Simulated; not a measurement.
In doubt: masses and optical values from hybrid runs of this build are listed as unsure (in some of the runs), which bears on the screening that GW takes from such a start.

SrHfO3 (Pm-3m), computed twice by G0W0.

```
Sr Hf O
1.0
     4.11380    0.00000    0.00000
     0.00000    4.11380    0.00000
     0.00000    0.00000    4.11380
Sr Hf O
1 1 3
Direct
  0.50000 0.50000 0.50000
  0.00000 0.00000 0.00000
  0.50000 0.00000 0.00000
  0.00000 0.50000 0.00000
  0.00000 0.00000 0.50000
```

The cell and positions come from the Crystallography Open Database and are kept as given unless a step says otherwise. Spin-orbit coupling is left out unless a run names it. PAW set soft_1, made with PBE.

The first (start LDA, 4×4×4 mesh, 256 empty bands, screening to 138 eV; 1 × NVIDIA H100 80GB HBM3 (shared by 6 runs) with 3 threads of AMD EPYC 7R13 (Zen 3), shared host) gave, on its mesh: starting gap 3.64 eV, G0W0 gap 5.42 eV, RPA ε∞ (mean) 4.44, 21 s.

The second gave: starting gap 5.37 eV, G0W0 gap 6.02 eV, RPA ε∞ (mean) 3.45, 36 s.

Question: What was changed in the input? Choose among start, files, mesh, bands and cutoff, frequency model or another key.

Changed: start from LDA to HSE06. A jump of this size in the start, with ε∞ moving the other way, marks another functional. Other changes could give like numbers; this is the one that was made.

Limits: not at the basis limit; no spin-orbit coupling; coarse k mesh.

[Paths, hosts, dates, memory and timing lines, banners, echoed tables and standing remarks are left out of the program output.]

[Logs are printed without paths, hosts, clocks, repeated set-up lines and the standing remarks that a program may print on its own settings, such as how far it seeks lower states.]

[Runs of the session that timed out or met a known fault of the program may be left out.]

[Cells called generated may have been cut or substituted from an entry of the Crystallography Open Database or the Materials Project.]

[Hosts, paths, dates, database ids (printed as entryN), source tags and the programs' standing remarks are cut or masked in the printed files.]
